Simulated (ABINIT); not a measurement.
## Beyond one shot: Selenium (P3_121, 3 atoms a cell)

Wanted: G0W0 and self-consistent gaps of Selenium (P3_121, 3 atoms a cell), with the cost of the cycles.

Main program and level: ABINIT 10.8.3; PBE and many-body steps on it, plane waves.

**What was measured.**

- Gap 1.68 eV: quasiparticle gap from dI/dV; STS; 78 K; film (ultrathin trigonal Se film on Te film) (“Selenium / Tellurium Two-Dimensional Structures: from Isovalent Se Dopants in Te to Atomically Thin Se Films”, 2023, arxiv:2307.02723).

- Gap 1.95 ± 0.04 eV: optical gap from Tauc plot, consistent with EQE derivative; UV-vis absorption; film (evaporated film annealed at 200 C for 2 min) (“Ultrathin high band gap solar cells with improved efficiencies from the world’s oldest photovoltaic material”, 2017, pmc:5613033).

## (1) Set-up

It takes space group P3_121 (No. 152, trigonal). Conventional cell: a = 4.366 Å, b = 4.366 Å, c = 4.954 Å, α = 90.00°, β = 90.00°, γ = 120.00°. Nearest to Se lie 2 Se at 2.37 Å.

Structure file:

```cif
data_structure
_symmetry_space_group_name_H-M 'P3_121'
_symmetry_Int_Tables_number 152
_cell_length_a 4.3662
_cell_length_b 4.3662
_cell_length_c 4.9536
_cell_angle_alpha 90.000
_cell_angle_beta 90.000
_cell_angle_gamma 120.000
_cell_volume 81.78
loop_
_atom_site_label
_atom_site_type_symbol
_atom_site_symmetry_multiplicity
_atom_site_Wyckoff_symbol
_atom_site_fract_x
_atom_site_fract_y
_atom_site_fract_z
_atom_site_occupancy
Se1 Se 3 a 0.22540 0.00000 0.33333 1
```

The cell and positions come from the Crystallography Open Database and are kept as given unless a step says otherwise.

## (2) Empty states on the mesh, 3×3×2 mesh, 147 bands

This step: ABINIT 10.8.3; DFT, PBE, plane waves, norm-conserving pseudopotentials.

The sums over transitions need many empty states on a uniform mesh; this step solves for them.

Contents of run.abi:

```
acell 3*1.0 Angstrom
rprim 
  4.366199999998 0.000000000000 0.000000000000
  -2.183099999999 3.781240118002 0.000000000000
  0.000000000000 0.000000000000 4.953600000000
ntypat 1
znucl 34
natom 3
typat 1 1 1
xred 
  0.225400000000 0.000000000000 0.333333333333
  0.000000000000 0.225400000000 0.666666666667
  0.774600000000 0.774600000000 0.000000000000
pp_dirpath "pseudos"
pseudos "Se.upf"
ecut 48
ngkpt 3 3 2
nshiftk 1
shiftk 0 0 0
kptopt 1
chksymbreak 0
iscf -2
irdden 1
istwfk *1
nband 147
nbdbuf 12
tolwfr 1e-09
nstep 60
prtvol 0
indata_prefix "in"
outdata_prefix "out"
tmpdata_prefix "tmp"
```

On the command line:

```sh
OMP_NUM_THREADS=1 mpirun -n 6 abinit run.abi > log
```

Numbers of over 12 decimals in the logs are rounded to 6 here.

The log of the run:

```text
.Version 10.8.3 of ABINIT. v10.8.2 released Aug 2026.

 Symmetries : space group P3_1 2 1 (#152); Bravais hP (primitive hexag.)
[... echo of the input left out ...]
== DATASET  1 ==================================================================
-   mpi_nproc: 6, omp_nthreads: 1 (-1 if OMP is not activated)

--- !DatasetInfo
iteration_state: {dtset: 1, }
dimensions: {natom: 3, nkpt: 6, mband: 147, nsppol: 1, nspinor: 1, nspden: 1, mpw: 8799, }
cutoff_energies: {ecut:  48.0, pawecutdg:  -1.0, }
[...]
2.27612    2.30993    2.31680    2.31680    2.32842    2.36851    2.36851    2.38741
   2.38741    2.39285    2.41119    2.41120    2.43857    2.45279    2.45279    2.48386
   2.53380    2.53470    2.54775
 prteigrs : prtvol=0 or 1, do not print more k-points.

== END DATASET(S) ==============================================================
================================================================================

 -outvars: echo values of variables after computation  --------
            nband         147
             nkpt           6
          spgroup         152
 [... the other variables as echoed above ...]

 Calculation completed.
```

Wall time 42 s (6 MPI ranks of AMD EPYC 7B13 (Zen 3), shared host); peak memory 0.69 GiB.

This step gave:

```yaml
gap: 1.261 eV
k_of_the_valence_top: 0.3333, 0.3333, 0.5
k_of_the_conduction_bottom: 0.3333, 0.3333, 0.5
least_direct_gap: 1.261 eV
k_points_computed: 6
lowest_point_of_the_top_converged_band_above_the_valence_top: 58.9752 eV
```

On this mesh the gap is 1.261 eV.

The density comes from a self-consistent run that is not shown.

## (3) Screening, 3×3×2 mesh, 135 bands, screening to 130.6 eV

The RPA dielectric matrix is built and inverted for each q.

This step: RPA screening on PBE, plane waves, norm-conserving pseudopotentials.

run.abi, as its differences from that of step 2:

```diff
@@ -21,10 +21,11 @@
 chksymbreak 0
-iscf -2
-irdden 1
 istwfk *1
-nband 147
-nbdbuf 12
-tolwfr 1e-09
-nstep 60
-prtvol 0
+occopt 1
+irdwfk 1
+optdriver 3
+nband 135
+ecuteps 4.8
+inclvkb 2
+awtr 1
+symchi 1
 indata_prefix "in"
```

On the command line:

```sh
OMP_NUM_THREADS=1 mpirun -n 8 abinit run.abi > log
```

The log of the run:

```text
.Version 10.8.3 of ABINIT. v10.8.2 released Aug 2026.

 Symmetries : space group P3_1 2 1 (#152); Bravais hP (primitive hexag.)
[... echo of the input left out ...]
== DATASET  1 ==================================================================
-   mpi_nproc: 8, omp_nthreads: 1 (-1 if OMP is not activated)

--- !DatasetInfo
iteration_state: {dtset: 1, }
dimensions: {natom: 3, nkpt: 6, mband: 135, nsppol: 1, nspinor: 1, nspden: 1, mpw: 8799, }
cutoff_energies: {ecut:  48.0, pawecutdg:  -1.0, }
electrons: {nelect:   7.20000000E+01, charge:   0.00000000E+00, occopt:   1.00000000E+00, tsmear:   1.00000000E-02, }

 SCREENING: Calculation of the susceptibility and dielectric matrices

 Based on a program developped by R.W. Godby, V. Olevano, G. Onida, and L. Reining.
 Incorporated in ABINIT by V. Olevano, G.-M. Rignanese, and M. Torrent.
.Using double precision arithmetic ; gwpc =  8

[... cell and pseudopotentials left out ...]
--------------------------------------------------------------------------------

 ==== K-mesh for the wavefunctions ====
 Number of points in the irreducible wedge :     6
[... list of points left out ...]
 Together with  6 symmetry operations and time-reversal symmetry
 yields    18 points in the full Brillouin Zone.

 ==== Q-mesh for the screening function ====
 Number of points in the irreducible wedge :     6
[... list of points left out ...]
 Together with  6 symmetry operations and time-reversal symmetry
 yields    18 points in the full Brillouin Zone.

 setmesh: FFT mesh size selected  =    32x   32x   45
          total number of points  =        46080

 vcoul_init : cutoff-mode = AUXILIARY_FUNCTION
 q-points for optical limit:   1
     1)      0.000010    0.000020    0.000030

- screening: taking advantage of time-reversal symmetry
- Maximum band index for partially occupied states nbvw = 36
- Remaining bands to be divided among processors   nbcw = 99
- Number of bands treated by each node ~12

 Number of electrons calculated from density =   72.0000; Expected =   72.0000
 average of density, n =  0.130460
 r_s =    1.2231
 omega_plasma =   34.8413 [eV]

 calculating chi0 at frequencies [eV] :
  1    0.000000E+00    0.000000E+00
  2    0.000000E+00    3.484128E+01

--------------------------------------------------------------------------------
  q-point number  1        q = ( 0.000000, 0.000000, 0.000000) [r.l.u.]
--------------------------------------------------------------------------------
[... chi0 elements left out ...]
 For q-point:  0.000010 0.000020 0.000030
  dielectric constant =  15.7201
  dielectric constant without local fields =  17.8738

  Average fulfillment of the sum rule on Im[epsilon] for q-point    1 :     29.70  [%]
[... wings left out ...]
  q-point number  2        q = ( 0.333333, 0.000000, 0.000000) [r.l.u.]
--------------------------------------------------------------------------------
[... chi0 elements left out ...]
  Average fulfillment of the sum rule on Im[epsilon] for q-point    2 :     32.26  [%]

 [... 4 further q-points ...]
```

Wall time 55 s (8 MPI ranks); peak memory 2.8 GiB.

Numbers from this step:

| Property | Result |
| --- | --- |
| ε∞ with local fields, on this mesh, along the program's q direction | 15.72 |
| the same without local fields | 17.87 |
| plasma frequency | 34.84 eV |
| plane waves in the screening matrix | 279 |

Local fields lower ε∞ by 12 %. On a Γ-centred mesh this coarse the value itself is usually too large, while a short band sum pulls it down.

## (4) G0W0

The self-energy is evaluated for the states that the input lists, and the levels follow from it, in one-shot runs by the linearised quasiparticle equation.

This step: G0W0 on PBE, plane waves, norm-conserving pseudopotentials.

run.abi, as its differences from that of step 3:

```diff
@@ -24,8 +24,17 @@
 irdwfk 1
-optdriver 3
+optdriver 4
 nband 135
+gwcalctyp 0
+ecutsigx 48
+symsigma 1
+nkptgw 2
+kptgw 
+  0.3333333333 0.3333333333 0.5000000000
+  0.0000000000 0.0000000000 0.0000000000
+bdgw 
+  35 39
+  34 38
 ecuteps 4.8
-inclvkb 2
-awtr 1
-symchi 1
+irdscr 1
+ppmodel 1
 indata_prefix "in"
```

The log of the run:

```text
.Version 10.8.3 of ABINIT. v10.8.2 released Aug 2026.

 Symmetries : space group P3_1 2 1 (#152); Bravais hP (primitive hexag.)
[... echo of the input left out ...]
== DATASET  1 ==================================================================
-   mpi_nproc: 8, omp_nthreads: 1 (-1 if OMP is not activated)

--- !DatasetInfo
iteration_state: {dtset: 1, }
dimensions: {natom: 3, nkpt: 6, mband: 135, nsppol: 1, nspinor: 1, nspden: 1, mpw: 8799, }
cutoff_energies: {ecut:  48.0, pawecutdg:  -1.0, }
electrons: {nelect:   7.20000000E+01, charge:   0.00000000E+00, occopt:   1.00000000E+00, tsmear:   1.00000000E-02, }

 SIGMA: Calculation of the GW corrections

 Based on a program developped by R.W. Godby, V. Olevano, G. Onida, and L. Reining.
 Incorporated in ABINIT by V. Olevano, G.-M. Rignanese, and M. Torrent.
.Using double precision arithmetic ; gwpc =  8

[... cell and pseudopotentials left out ...]
--------------------------------------------------------------------------------

 ==== K-mesh for the wavefunctions ====
 Number of points in the irreducible wedge :     6
[... list of points left out ...]
 Together with  6 symmetry operations and time-reversal symmetry
 yields    18 points in the full Brillouin Zone.

 ==== Q-mesh for screening function ====
 Number of points in the irreducible wedge :     6
[... list of points left out ...]
 Together with  6 symmetry operations and time-reversal symmetry
 yields    18 points in the full Brillouin Zone.

 vcoul_init : cutoff-mode = AUXILIARY_FUNCTION
 q-points for optical limit:   1
     1)      0.000010    0.000020    0.000030
 setmesh: FFT mesh size selected  =    45x   45x   60
          total number of points  =       121500

 Number of electrons calculated from density =   72.0000; Expected =   72.0000
 average of density, n =  0.130460
 r_s =    1.2231
 omega_plasma =   34.8413 [eV]

 === KS Band Gaps ===
  >>>> For spin  1
   Minimum direct gap =   1.2613 [eV], located at k-point      :   0.3333  0.3333  0.5000
   Fundamental gap    =   1.2613 [eV], Top of valence bands at :   0.3333  0.3333  0.5000
                                       Bottom of conduction at :   0.3333  0.3333  0.5000
 SIGMA fundamental parameters:
 PLASMON POLE MODEL  1
 number of plane-waves for SigmaX                 8795
 number of plane-waves for SigmaC and W            279
 number of plane-waves for wavefunctions          8795
 number of bands                                   135
 number of independent spin polarizations            1
 number of spinorial components                      1
 number of k-points in IBZ                           6
 number of q-points in IBZ                           6
 number of symmetry operations                       6
 number of k-points in BZ                           18
 number of q-points in BZ                           18
 number of frequencies for dSigma/dE                 9
 frequency step for dSigma/dE [eV]                0.25
 number of omega for Sigma on real axis              0
 max omega for Sigma on real axis  [eV]           0.00
 zcut for avoiding poles [eV]                     0.10

 EPSILON^-1 parameters (SCR file):
 dimension of the eps^-1 matrix on file            279
 dimension of the eps^-1 matrix used               279
 number of plane-waves for wavefunctions          8795
 number of bands                                   135
 number of q-points in IBZ                           6
 number of frequencies                               2
 number of real frequencies                          1
 number of imag frequencies                          1

 matrix elements of self-energy operator (all in [eV])

 Perturbative Calculation

--- !SelfEnergy_ee
iteration_state: {dtset: 1, }
kpoint     : [   0.333,    0.333,    0.500, ]
spin       : 1
KS_gap     :    1.261
QP_gap     :    1.914
Delta_QP_KS:    0.653
data: !SigmaeeData |
     Band     E0 <VxcDFT>   SigX SigC(E0)      Z dSigC/dE  Sig(E)    E-E0       E
       35   4.066 -14.648 -16.592   1.762   0.782  -0.279 -14.791  -0.142   3.924
       36   4.066 -14.648 -16.592   1.762   0.782  -0.279 -14.791  -0.142   3.924
       37   5.327 -14.106  -9.981  -3.475   0.787  -0.271 -13.595   0.511   5.838
       38   7.003 -14.217  -9.622  -3.794   0.783  -0.277 -13.589   0.628   7.631
       39   7.003 -14.217  -9.622  -3.794   0.783  -0.277 -13.589   0.628   7.631

--- !SelfEnergy_ee
iteration_state: {dtset: 1, }
kpoint     : [   0.000,    0.000,    0.000, ]
spin       : 1
KS_gap     :    2.305
QP_gap     :    3.114
Delta_QP_KS:    0.809
data: !SigmaeeData |
     Band     E0 <VxcDFT>   SigX SigC(E0)      Z dSigC/dE  Sig(E)    E-E0       E
       34   2.240 -13.220 -16.290   2.622   0.769  -0.300 -13.565  -0.345   1.895
       35   2.240 -13.220 -16.290   2.622   0.769  -0.300 -13.565  -0.345   1.895
       36   3.873 -14.182 -16.767   2.277   0.777  -0.287 -14.421  -0.239   3.633
       37   6.177 -14.122  -9.739  -3.657   0.784  -0.275 -13.553   0.570   6.747
       38   6.177 -14.122  -9.739  -3.657   0.784  -0.275 -13.553   0.570   6.747

== END DATASET(S) ==============================================================
================================================================================

 -outvars: echo values of variables after computation  --------
           etotal      0.0000000000E+00
            nband         135
             nkpt           6
          spgroup         152
 [... the other variables as echoed above ...]

 Calculation completed.
```

Wall time 8.8 s (8 MPI ranks); peak memory 1.8 GiB; 68 s of CPU time.

This step gave:

```yaml
g0w0_gap_on_the_points_computed: 1.914 eV
starting_gap_on_the_mesh: 1.261 eV
k_of_the_valence_top: 0.3333, 0.3333, 0.5
k_of_the_conduction_bottom: 0.3333, 0.3333, 0.5
z_at_the_valence_top: 0.782
z_at_the_conduction_bottom: 0.787
least_direct_g0w0_gap_on_the_computed_points: 1.914 eV
```

The gap on the mesh goes from 1.26 eV to 1.91 eV, a correction of +0.65 eV.

## (5) evGW0, cycle 1

This step: evGW0 on PBE, plane waves, norm-conserving pseudopotentials.

run.abi, as its differences from that of step 4:

```diff
@@ -26,12 +26,20 @@
 nband 135
-gwcalctyp 0
+gwcalctyp 10
 ecutsigx 48
 symsigma 1
-nkptgw 2
+nkptgw 6
 kptgw 
+  0.0000000000 0.0000000000 0.0000000000
+  0.3333333333 0.0000000000 0.0000000000
+  0.3333333333 0.3333333333 0.0000000000
+  0.0000000000 0.0000000000 0.5000000000
+  0.3333333333 0.0000000000 0.5000000000
   0.3333333333 0.3333333333 0.5000000000
-  0.0000000000 0.0000000000 0.0000000000
 bdgw 
-  35 39
-  34 38
+  31 40
+  31 40
+  31 40
+  31 40
+  31 40
+  31 40
 ecuteps 4.8
```

The log of the run:

```text
.Version 10.8.3 of ABINIT. v10.8.2 released Aug 2026.

 Symmetries : space group P3_1 2 1 (#152); Bravais hP (primitive hexag.)
[... echo of the input left out ...]
== DATASET  1 ==================================================================
-   mpi_nproc: 8, omp_nthreads: 1 (-1 if OMP is not activated)

--- !DatasetInfo
iteration_state: {dtset: 1, }
dimensions: {natom: 3, nkpt: 6, mband: 135, nsppol: 1, nspinor: 1, nspden: 1, mpw: 8799, }
cutoff_energies: {ecut:  48.0, pawecutdg:  -1.0, }
electrons: {nelect:   7.20000000E+01, charge:   0.00000000E+00, occopt:   1.00000000E+00, tsmear:   1.00000000E-02, }

 SIGMA: Calculation of the GW corrections

 Based on a program developped by R.W. Godby, V. Olevano, G. Onida, and L. Reining.
 Incorporated in ABINIT by V. Olevano, G.-M. Rignanese, and M. Torrent.
.Using double precision arithmetic ; gwpc =  8

[... cell and pseudopotentials left out ...]
--------------------------------------------------------------------------------

 ==== K-mesh for the wavefunctions ====
 Number of points in the irreducible wedge :     6
[... list of points left out ...]
 Together with  6 symmetry operations and time-reversal symmetry
 yields    18 points in the full Brillouin Zone.

 ==== Q-mesh for screening function ====
 Number of points in the irreducible wedge :     6
[... list of points left out ...]
 Together with  6 symmetry operations and time-reversal symmetry
 yields    18 points in the full Brillouin Zone.

 vcoul_init : cutoff-mode = AUXILIARY_FUNCTION
 q-points for optical limit:   1
     1)      0.000010    0.000020    0.000030
 setmesh: FFT mesh size selected  =    45x   45x   60
          total number of points  =       121500

 Number of electrons calculated from density =   72.0000; Expected =   72.0000
[...]
KS_gap     :    2.311
QP_gap     :    2.985
Delta_QP_KS:    0.674
data: !SigmaeeData |
     Band     E_DFT   <VxcDFT>   E(N-1)  <Hhartree>   SigX  SigC[E(N-1)]    Z     dSigC/dE  Sig[E(N)]  DeltaE  E(N)_pert E(N)_diago
[...]
--- !SelfEnergy_ee
iteration_state: {dtset: 1, }
kpoint     : [   0.333,    0.333,    0.500, ]
spin       : 1
KS_gap     :    1.261
QP_gap     :    1.914
Delta_QP_KS:    0.653
data: !SigmaeeData |
     Band     E_DFT   <VxcDFT>   E(N-1)  <Hhartree>   SigX  SigC[E(N-1)]    Z     dSigC/dE  Sig[E(N)]  DeltaE  E(N)_pert E(N)_diago
[...]
39     7.003   -14.217     7.003    21.221    -9.622    -3.794     0.783    -0.277   -13.589     0.628     7.631     7.805
       40    10.957    -9.409    10.957    20.366    -4.851    -4.425     0.800    -0.250    -9.303     0.106    11.063    11.090

 New Fermi energy :        1.806542E-01 Ha ,    4.915850E+00 eV

 === QP Band Gaps ===
  >>>> For spin  1
   Minimum direct gap =   2.0922 [eV], located at k-point      :   0.3333  0.3333  0.5000
   Fundamental gap    =   2.0635 [eV], Top of valence bands at :   0.3333  0.3333  0.5000
                                       Bottom of conduction at :   0.0000  0.0000  0.5000

 writing QP data on file : out_QPS

 Convergence of QP corrections
 >>>>> For spin  1 <<<<<
.  kptgw no:  1; Maximum DeltaE = (****************) for band index:  8
.  kptgw no:  2; Maximum DeltaE = (   0.000********) for band index:  9
.  kptgw no:  3; Maximum DeltaE = (****************) for band index:  9
.  kptgw no:  4; Maximum DeltaE = (   0.540  -0.000) for band index:  9
.  kptgw no:  5; Maximum DeltaE = (   0.632   0.001) for band index:  9
.  kptgw no:  6; Maximum DeltaE = (   0.697  -0.000) for band index:  9

== END DATASET(S) ==============================================================
================================================================================

 -outvars: echo values of variables after computation  --------
           etotal      0.0000000000E+00
            nband         135
             nkpt           6
          spgroup         152
 [... the other variables as echoed above ...]

 Calculation completed.
```

The job ended after 49 s (8 MPI ranks; peak memory 2.9 GiB).

This step gave:

* quasiparticle gap on the mesh: 2.064 eV
* gap of the density functional on the mesh: 1.261 eV
* k of the valence top: 0.3333, 0.3333, 0.5
* k of the conduction bottom: 0, 0, 0.5
* Z at the valence top: 0.782
* Z at the conduction bottom: 0.794
* least direct quasiparticle gap on the computed points: 2.092 eV

Against G0W0 in ABINIT (3×3×2 mesh, 135 bands, screening to 130.6 eV, Godby-Needs plasmon pole), the gap moves by +0.150 eV. This first cycle still uses the starting levels; it takes the full correction, at all points of the mesh, and its linearised value is 1.914 eV.

## (6) evGW0, cycle 2

The corrected levels of the last cycle go back in.

run.abi, as its differences from that of step 5:

```diff
@@ -47,2 +47,3 @@
 ppmodel 1
+irdqps 1
 indata_prefix "in"
```

The log of the run:

```text
.Version 10.8.3 of ABINIT. v10.8.2 released Aug 2026.

 Symmetries : space group P3_1 2 1 (#152); Bravais hP (primitive hexag.)
[... echo of the input left out ...]
== DATASET  1 ==================================================================
-   mpi_nproc: 8, omp_nthreads: 1 (-1 if OMP is not activated)

--- !DatasetInfo
iteration_state: {dtset: 1, }
dimensions: {natom: 3, nkpt: 6, mband: 135, nsppol: 1, nspinor: 1, nspden: 1, mpw: 8799, }
cutoff_energies: {ecut:  48.0, pawecutdg:  -1.0, }
[...]
.  kptgw no:  4; Maximum DeltaE = (  -0.066  -0.000) for band index:  9
.  kptgw no:  5; Maximum DeltaE = (  -0.086   0.000) for band index:  9
.  kptgw no:  6; Maximum DeltaE = (   0.040   0.022) for band index:  2

== END DATASET(S) ==============================================================
================================================================================

 -outvars: echo values of variables after computation  --------
           etotal      0.0000000000E+00
            nband         135
             nkpt           6
          spgroup         152
 [... the other variables as echoed above ...]

 Calculation completed.
```

Elapsed: 49 s, on 8 MPI ranks; peak memory 2.9 GiB; 6.5 min of CPU time.

Numbers from this step:

* quasiparticle gap on the mesh: 1.990 eV
* gap of the density functional on the mesh: 1.261 eV
* k of the valence top: 0.3333, 0.3333, 0.5
* k of the conduction bottom: 0.3333, 0.3333, 0.5
* least direct quasiparticle gap on the computed points: 1.990 eV

Against the cycle before, the gap moves by −0.074 eV.

(Part 1 of 3 ends here.)

[Paths, hosts, dates, memory and timing lines, banners, echoed tables and standing remarks are left out of the program output.]

[Logs are printed without paths, hosts, clocks, repeated set-up lines and the standing remarks that a program may print on its own settings, such as how far it seeks lower states.]

[Runs of the session that timed out or met a known fault of the program may be left out.]

[Hosts, paths, dates, database ids (printed as entryN), source tags and the programs' standing remarks are cut or masked in the printed files.]

[G0W0 gaps are taken among the corrected bands and points alone; a level outside them can change the order at an edge.]

[Where the unnamed code stands beside ABINIT at settings called matched, ABINIT's density can come from a denser mesh and the files from another edition; pairs whose starting gaps differed by over 0.03 eV were left out, so agreement reads better than it is.]
